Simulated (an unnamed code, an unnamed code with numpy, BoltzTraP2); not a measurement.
**Strain and the band edges of LiF (Griceite)**

What does a small strain do to the gap and valleys of LiF (Griceite)?

Program: the unnamed code. Level of theory: DFT LDA, scalar-relativistic, plane waves, PAW. Results are calculated unless marked as measured.

Report form: the programs' logs are mostly left out.

## Step 1: Set-up

Symmetry: Fm-3m, No. 225, cubic system. Conventional cell: a = 4.028 Å, b = 4.028 Å, c = 4.028 Å, α = 90.00°, β = 90.00°, γ = 90.00°. Nearest to Li lie 6 F at 2.01 Å. Nearest to F lie 6 Li at 2.01 Å. Farther neighbours and most contacts between anions are not listed.

## Step 2: Run at the given cell

The cell keeps its given size, so that the results do not carry the functional's error in volume. Symmetry or small forces leave the ions in place.

Input file input.yaml:

```yaml
crystal:
  lattice:
    - [0.0, 2.014, 2.014]
    - [2.014, 0.0, 2.014]
    - [2.014, 2.014, 0.0]
  atoms:
    - { symbol: Li, position: [0.0, 0.0, 0.0] }
    - { symbol: F, position: [0.5, 0.5, 0.5] }
kpoints:
  mp_grid: { grid: [10, 10, 10] }
hamiltonian:
  xc: lda
scf:
  occupations: { method: gaussian, width: 0.02 }
output:
  forces: true
  stress: true
  eigenvalues: true
  populations: true
```

Started as:

```sh
$ dft run input.yaml --threads 4 --pin off --max-ram 9216MiB --backend cpu --events-out ev --progress --plain --runs-dir out
```

It took 0.29 s on 4 threads of Arm Neoverse V2, shared host; peak memory 0.25 GiB.

Numbers from this step:

| Quantity | Value |
| --- | --- |
| free energy | -998.6663 eV |
| pressure | -6.459 GPa |
| energy per atom | -499.3332 eV |
| volume per atom | 8.169 Å³ |
| VBM k | 0, 0, 0 |
| CBM k | 0, 0, 0 |
| gap on the ground-state mesh | 8.843 eV |
| direct gap on the ground-state mesh | 8.843 eV |

At this level the gap is 8.84 eV on the k-mesh of the self-consistent run, which can miss the band edges.

## Step 3: Curvature at the band edges

Central differences along 13 directions give the curvature at each extremum. Two step lengths are used, which the caption names.

input.yaml, the sections that differ from step 2:

```yaml
scf:
  occupations: { method: gaussian, width: 0.01 }
  n_extra_bands: 8
output:
  eigenvalues: true
  eigenstates:
    kpoints:
      - [0.0, 0.0, 0.0]
      - [0.0, 0.002564304, 0.002564304]
      - [0.002564304, 0.0, 0.002564304]
      - [0.002564304, 0.002564304, 0.0]
      - [0.001813237, 0.001813237, 0.003626474]
      - [-0.001813237, 0.001813237, 0.0]
      - [0.001813237, 0.003626474, 0.001813237]
      - [-0.001813237, 0.0, 0.001813237]
      [... 98 more points cut here ...]
checkpoint:
  read: start.run
  write: ck
  compress: false
  write_wavefunctions: false
  write_every: 100000
# crystal, kpoints, hamiltonian: as in step 2
```

Elapsed: 0.42 s, on 4 threads; peak memory 0.24 GiB.

This step gave:

- gap: 8.841 eV
- least direct gap at the extrema: 8.843 eV

Principal masses from central differences at 0.008 and 0.03 1/Å; none where several bands meet, where no mass tensor could be fitted or where the gap at the point is too small for a parabola. Band extrema:

| band | point | k1 | k2 | k3 | valleys in the zone | degeneracy | E - E_VBM (eV) | direct gap there (eV) | m1 (m_e) | m2 (m_e) | m3 (m_e) | DOS mass of one valley (m_e) | conductivity mass (m_e) | non-parabolicity (1/eV) |
| --- | --- | --- | --- | --- | --- | --- | --- | --- | --- | --- | --- | --- | --- | --- |
| conduction | Γ | 0 | 0 | 0 | 1 | 1 | 8.841 | 8.843 | 0.9 | 0.9 | 0.9 | 0.9 | 0.9 | - |
| valence | Γ-K 0.19 | 0 | 0.0705 | -0.0705 | 12 | 1 | 0 | 9.221 | - | - | - | - | - | - |

The refined gap is 8.841 eV, within a few meV of the value on the ground-state mesh.

## Step 4: Strained cell: uniform, +0.5 %

Uniform scaling of the cell gives the volume potentials and the stiffness against it.

The cell differs from the one that the last finished run ended in (a 2.848 → 2.862 Å, b 2.848 → 2.862 Å, c 2.848 → 2.862 Å).

Input file input.yaml:

```yaml
crystal:
  lattice:
    - [0.0, 2.02407, 2.02407]
    - [2.02407, 0.0, 2.02407]
    - [2.02407, 2.02407, 0.0]
  atoms:
    - { symbol: Li, position: [0.0, 0.0, 0.0] }
    - { symbol: F, position: [0.5, 0.5, 0.5] }
kpoints:
  mp_grid: { grid: [8, 8, 8] }
hamiltonian:
  xc: lda
scf:
  occupations: { method: gaussian, width: 0.01 }
  n_extra_bands: 6
output:
  forces: true
  stress: true
  eigenvalues: true
  eigenstates:
    kpoints:
      - [0.0, 0.0, 0.0]
      - [0.0, -0.070486653, 0.070486653]
      - [-0.070486653, 0.0, 0.070486653]
      - [-0.070486653, 0.070486653, 0.0]
      - [-0.070486653, -0.140973305, -0.070486653]
      - [-0.070486653, -0.070486653, -0.140973305]
      - [-0.140973305, -0.070486653, -0.070486653]
  write_potential: true
  volumetric_format: npy
```

Wall time 0.32 s (4 threads); peak memory 0.24 GiB.

From the run's Fermi level; bands 1 to 5 are filled. Levels at the listed points:

| k1 | k2 | k3 | band 3 (eV) | band 4 (eV) | band 5 (eV) | band 6 (eV) | band 7 (eV) | band 8 (eV) |
| --- | --- | --- | --- | --- | --- | --- | --- | --- |
| 0 | 0 | 0 | -4.355 | -4.355 | -4.355 | 4.355 | 18.91 | 18.91 |
| 0 | -0.0705 | 0.0705 | -4.695 | -4.459 | -4.354 | 4.735 | 16.12 | 17.01 |
| -0.0705 | 0 | 0.0705 | -4.695 | -4.459 | -4.354 | 4.735 | 16.12 | 17.01 |
| -0.0705 | 0.0705 | 0 | -4.695 | -4.459 | -4.354 | 4.735 | 16.12 | 17.01 |
| -0.0705 | -0.141 | -0.0705 | -4.695 | -4.459 | -4.354 | 4.735 | 16.12 | 17.01 |
| -0.0705 | -0.0705 | -0.141 | -4.695 | -4.459 | -4.354 | 4.735 | 16.12 | 17.01 |
| -0.141 | -0.0705 | -0.0705 | -4.695 | -4.459 | -4.354 | 4.735 | 16.12 | 17.01 |

The pressure is -7.30 GPa.

The run ends at a pressure of -7.30 GPa.

## Step 5: Strained cell: uniform, -0.5 %

The opposite sign, so that central differences cancel the even orders.

The cell differs from the one that the last finished run ended in (a 2.862 → 2.834 Å, b 2.862 → 2.834 Å, c 2.862 → 2.834 Å).

input.yaml, as its differences from that of step 4:

```diff
@@ -2,5 +2,5 @@
   lattice:
-    - [0.0, 2.02407, 2.02407]
-    - [2.02407, 0.0, 2.02407]
-    - [2.02407, 2.02407, 0.0]
+    - [0.0, 2.00393, 2.00393]
+    - [2.00393, 0.0, 2.00393]
+    - [2.00393, 2.00393, 0.0]
   atoms:
```

The job ended after 0.35 s (4 threads; peak memory 0.24 GiB).

From the run's Fermi level; bands 1 to 5 are filled. Levels at the listed points:

| k1 | k2 | k3 | band 3 (eV) | band 4 (eV) | band 5 (eV) | band 6 (eV) | band 7 (eV) | band 8 (eV) |
| --- | --- | --- | --- | --- | --- | --- | --- | --- |
| 0 | 0 | 0 | -4.49 | -4.49 | -4.49 | 4.49 | 19.16 | 19.16 |
| 0 | -0.0705 | 0.0705 | -4.839 | -4.598 | -4.487 | 4.868 | 16.26 | 17.19 |
| -0.0705 | 0 | 0.0705 | -4.839 | -4.598 | -4.487 | 4.868 | 16.26 | 17.19 |
| -0.0705 | 0.0705 | 0 | -4.839 | -4.598 | -4.487 | 4.868 | 16.26 | 17.19 |
| -0.0705 | -0.141 | -0.0705 | -4.839 | -4.598 | -4.487 | 4.868 | 16.26 | 17.19 |
| -0.0705 | -0.0705 | -0.141 | -4.839 | -4.598 | -4.487 | 4.868 | 16.26 | 17.19 |
| -0.141 | -0.0705 | -0.0705 | -4.839 | -4.598 | -4.487 | 4.868 | 16.26 | 17.19 |

The pressure is -5.55 GPa.

The run ends at a pressure of -5.55 GPa.

## Step 6: Strained cell: along z, +0.5 %

A stretch along z lowers the symmetry: it can split degenerate edges and shift valleys on the z axis against those on x and y.

The cell differs from the one that the last finished run ended in (a 2.834 → 2.855 Å, b 2.834 → 2.855 Å, c 2.834 → 2.848 Å).

input.yaml, as its differences from that of step 5:

```diff
@@ -2,5 +2,5 @@
   lattice:
-    - [0.0, 2.00393, 2.00393]
-    - [2.00393, 0.0, 2.00393]
-    - [2.00393, 2.00393, 0.0]
+    - [0.0, 2.014, 2.02407]
+    - [2.014, 0.0, 2.02407]
+    - [2.014, 2.014, 0.0]
   atoms:
```

Run time: 0.49 s. Hardware: 4 threads; peak memory 0.24 GiB.

From the run's Fermi level; bands 1 to 5 are filled. Levels at the listed points:

| k1 | k2 | k3 | band 3 (eV) | band 4 (eV) | band 5 (eV) | band 6 (eV) | band 7 (eV) | band 8 (eV) |
| --- | --- | --- | --- | --- | --- | --- | --- | --- |
| 0 | 0 | 0 | -4.407 | -4.407 | -4.395 | 4.395 | 18.91 | 19.02 |
| 0 | -0.0705 | 0.0705 | -4.744 | -4.513 | -4.4 | 4.774 | 16.18 | 17.06 |
| -0.0705 | 0 | 0.0705 | -4.744 | -4.513 | -4.4 | 4.774 | 16.18 | 17.06 |
| -0.0705 | 0.0705 | 0 | -4.751 | -4.5 | -4.404 | 4.776 | 16.13 | 17.07 |
| -0.0705 | -0.141 | -0.0705 | -4.744 | -4.513 | -4.4 | 4.774 | 16.18 | 17.06 |
| -0.0705 | -0.0705 | -0.141 | -4.751 | -4.5 | -4.404 | 4.776 | 16.13 | 17.07 |
| -0.141 | -0.0705 | -0.0705 | -4.744 | -4.513 | -4.4 | 4.774 | 16.18 | 17.06 |

The run ends at a pressure of -6.74 GPa.

## Step 7: Strained cell: along z, -0.5 %

The cell differs from the one that the last finished run ended in (a 2.855 → 2.841 Å, b 2.855 → 2.841 Å, γ 59.8 → 60.2°).

input.yaml, as its differences from that of step 6:

```diff
@@ -2,4 +2,4 @@
   lattice:
-    - [0.0, 2.014, 2.02407]
-    - [2.014, 0.0, 2.02407]
+    - [0.0, 2.014, 2.00393]
+    - [2.014, 0.0, 2.00393]
     - [2.014, 2.014, 0.0]
```

It took 0.91 s on 4 threads; peak memory 0.25 GiB.

From the run's Fermi level; bands 1 to 5 are filled. Levels at the listed points:

| k1 | k2 | k3 | band 3 (eV) | band 4 (eV) | band 5 (eV) | band 6 (eV) | band 7 (eV) | band 8 (eV) |
| --- | --- | --- | --- | --- | --- | --- | --- | --- |
| 0 | 0 | 0 | -4.455 | -4.442 | -4.442 | 4.442 | 19.03 | 19.03 |
| 0 | -0.0705 | 0.0705 | -4.795 | -4.549 | -4.446 | 4.821 | 16.2 | 17.13 |
| -0.0705 | 0 | 0.0705 | -4.795 | -4.549 | -4.446 | 4.821 | 16.2 | 17.13 |
| -0.0705 | 0.0705 | 0 | -4.787 | -4.562 | -4.441 | 4.82 | 16.25 | 17.13 |
| -0.0705 | -0.141 | -0.0705 | -4.795 | -4.549 | -4.446 | 4.821 | 16.2 | 17.13 |
| -0.0705 | -0.0705 | -0.141 | -4.787 | -4.562 | -4.441 | 4.82 | 16.25 | 17.13 |
| -0.141 | -0.0705 | -0.0705 | -4.795 | -4.549 | -4.446 | 4.821 | 16.2 | 17.13 |

The run ends at a pressure of -6.16 GPa.

## Step 8: Strained cell: shear along [111], +0.5 %

A shear along [111] gives the trigonal potential and C44.

The cell differs from the one that the last finished run ended in (a 2.841 → 2.863 Å, b 2.841 → 2.863 Å, c 2.848 → 2.863 Å, α 59.9 → 59.3°, β 59.9 → 59.3°, γ 60.2 → 59.3°).

input.yaml, as its differences from that of step 7:

```diff
@@ -2,5 +2,5 @@
   lattice:
-    - [0.0, 2.014, 2.00393]
-    - [2.014, 0.0, 2.00393]
-    - [2.014, 2.014, 0.0]
+    - [0.02014, 2.02407, 2.02407]
+    - [2.02407, 0.02014, 2.02407]
+    - [2.02407, 2.02407, 0.02014]
   atoms:
```

It took 0.47 s on 4 threads; peak memory 0.24 GiB.

From the run's Fermi level; bands 1 to 5 are filled. Levels at the listed points:

| k1 | k2 | k3 | band 3 (eV) | band 4 (eV) | band 5 (eV) | band 6 (eV) | band 7 (eV) | band 8 (eV) |
| --- | --- | --- | --- | --- | --- | --- | --- | --- |
| 0 | 0 | 0 | -4.49 | -4.407 | -4.407 | 4.407 | 18.89 | 19.08 |
| 0 | -0.0705 | 0.0705 | -4.76 | -4.553 | -4.446 | 4.787 | 16.28 | 17.09 |
| -0.0705 | 0 | 0.0705 | -4.76 | -4.553 | -4.446 | 4.787 | 16.28 | 17.09 |
| -0.0705 | 0.0705 | 0 | -4.76 | -4.553 | -4.446 | 4.787 | 16.28 | 17.09 |
| -0.0705 | -0.141 | -0.0705 | -4.804 | -4.538 | -4.407 | 4.786 | 16.05 | 17.1 |
| -0.0705 | -0.0705 | -0.141 | -4.804 | -4.538 | -4.407 | 4.786 | 16.05 | 17.1 |
| -0.141 | -0.0705 | -0.0705 | -4.804 | -4.538 | -4.407 | 4.786 | 16.05 | 17.1 |

The run ends at a pressure of -6.45 GPa.

## Step 9: Strained cell: shear along [111], -0.5 %

The cell differs from the one that the last finished run ended in (a 2.863 → 2.834 Å, b 2.863 → 2.834 Å, c 2.863 → 2.834 Å, α 59.3 → 60.7°, β 59.3 → 60.7°, γ 59.3 → 60.7°).

input.yaml, as its differences from that of step 8:

```diff
@@ -2,5 +2,5 @@
   lattice:
-    - [0.02014, 2.02407, 2.02407]
-    - [2.02407, 0.02014, 2.02407]
-    - [2.02407, 2.02407, 0.02014]
+    - [-0.02014, 2.00393, 2.00393]
+    - [2.00393, -0.02014, 2.00393]
+    - [2.00393, 2.00393, -0.02014]
   atoms:
```

Elapsed: 0.44 s, on 4 threads; peak memory 0.25 GiB; 1.1 s of CPU time.

From the run's Fermi level; bands 1 to 5 are filled. Levels at the listed points:

| k1 | k2 | k3 | band 3 (eV) | band 4 (eV) | band 5 (eV) | band 6 (eV) | band 7 (eV) | band 8 (eV) |
| --- | --- | --- | --- | --- | --- | --- | --- | --- |
| 0 | 0 | 0 | -4.475 | -4.475 | -4.395 | 4.395 | 18.95 | 18.95 |
| 0 | -0.0705 | 0.0705 | -4.811 | -4.565 | -4.412 | 4.773 | 16.06 | 17.05 |
| -0.0705 | 0 | 0.0705 | -4.811 | -4.565 | -4.412 | 4.773 | 16.06 | 17.05 |
| -0.0705 | 0.0705 | 0 | -4.811 | -4.565 | -4.412 | 4.773 | 16.06 | 17.05 |
| -0.0705 | -0.141 | -0.0705 | -4.78 | -4.546 | -4.472 | 4.775 | 16.24 | 17.12 |
| -0.0705 | -0.0705 | -0.141 | -4.78 | -4.546 | -4.472 | 4.775 | 16.24 | 17.12 |
| -0.141 | -0.0705 | -0.0705 | -4.78 | -4.546 | -4.472 | 4.775 | 16.24 | 17.12 |

The run ends at a pressure of -6.45 GPa.

## Step 10: Deformation potentials

Levels of different cells share no zero. Differences between bands need none; single edges are taken against the potential at the nuclei and a deep semicore band.

This step: DFT LDA, scalar-relativistic, plane waves, PAW (unnamed code with numpy post-processing).

Numbers from this step:

```yaml
bulk_modulus: 58.3 GPa
conduction_volume_potential: -6.603 eV, from the deepest semicore band
valence_volume_potential: 2.345 eV, from the deepest semicore band
c11: 97.7 GPa
c12: 38.5 GPa
c44: 61.1 GPa
effective_acoustic_potentials: 6.6 eV, electrons, as the scattering model takes them: the volume part, with a shear part where a uniaxial potential or b and d were obtained; below cubic symmetry the r.m.s. over the strain directions that were run, each counted once
volume_deformation_potential_of_the_gap: -8.948 eV, dE_gap/dlnV
pressure_coefficient_of_the_gap: 153.5 meV/GPa
```

Central differences at +-0.005; hydro per unit volume strain; trig: xy = yz = xz; mean over a degenerate set; potential at the nuclei: smooth potential under a Gaussian of 0.2 Å, mean over atoms; neither reference gives absolute potentials. Deformation, by row:

| strain | band | point | kx (Å⁻¹) | ky (Å⁻¹) | kz (Å⁻¹) | dE/d(strain), from the electrostatic potential at the nuclei (eV) | the same from the deepest semicore band (eV) | lowest branch less the mean (eV) | highest branch less the mean (eV) |
| --- | --- | --- | --- | --- | --- | --- | --- | --- | --- |
| hydro | conduction | Γ | 0 | 0 | 0 | -7.926 | -6.603 | - | - |
| hydro | valence | Γ-K 0.19 | 0 | 0.22 | -0.22 | 1.021 | 2.345 | - | - |
| zz | conduction | Γ | 0 | 0 | 0 | -7.929 | -6.598 | - | - |
| zz | valence | Γ-K 0.19 | 0 | 0.22 | -0.22 | 1.306 | 2.637 | - | - |
| zz | valence | Γ-K 0.19 | 0.22 | -0.22 | 0 | 0.442 | 1.773 | - | - |
| trig | conduction | Γ | 0 | 0 | 0 | -0.011 | -0.004 | - | - |
| trig | valence | Γ-K 0.19 | 0 | 0.22 | -0.22 | -4.674 | -4.668 | - | - |
| trig | valence | Γ-K 0.19 | -0.22 | 0 | -0.22 | 5.214 | 5.22 | - | - |

One per cent more volume, by uniform scaling, moves the gap of 8.84 eV by -89 meV.

## Step 11: Summary of results

```json
{
  "bulk modulus": "58.3 GPa",
  "conduction volume potential": "-6.603 eV, from the deepest semicore band",
  "valence volume potential": "2.345 eV, from the deepest semicore band",
  "C11": "97.7 GPa",
  "C12": "38.5 GPa",
  "C44": "61.1 GPa",
  "effective acoustic potentials": "6.6 eV, electrons, as the scattering model takes them: the volume part, with a shear part where a uniaxial potential or b and d were obtained; below cubic symmetry the r.m.s. over the strain directions that were run, each counted once",
  "volume deformation potential of the gap": "-8.948 eV, dE_gap/dlnV",
  "pressure coefficient of the gap": "153.5 meV/GPa"
}
```

In words: The gap changes by -8.95 eV per unit of uniform volume strain, and by 154 meV per GPa of hydrostatic pressure. Uniform shrinking of the cell opens the gap. Differences between bands need no reference. Shifts of a single edge depend on the reference, and neither one used here is absolute. The cell is held at the given size, where this functional leaves a pressure of -6.5 GPa; gaps, masses and elastic constants belong to that cell. Heavy hole masses rest on level differences of a few meV, which the changing plane-wave count disturbs at this cutoff; they can be off by a quarter.

[Launcher and loader lines and one remark on files are left out of these logs.]

[Logs are printed without paths, hosts, clocks, repeated set-up lines and the standing remarks that a program may print on its own settings, such as how far it seeks lower states.]

[Hosts, paths, dates, database ids (printed as entryN), source tags and the programs' standing remarks are cut or masked in the printed files.]
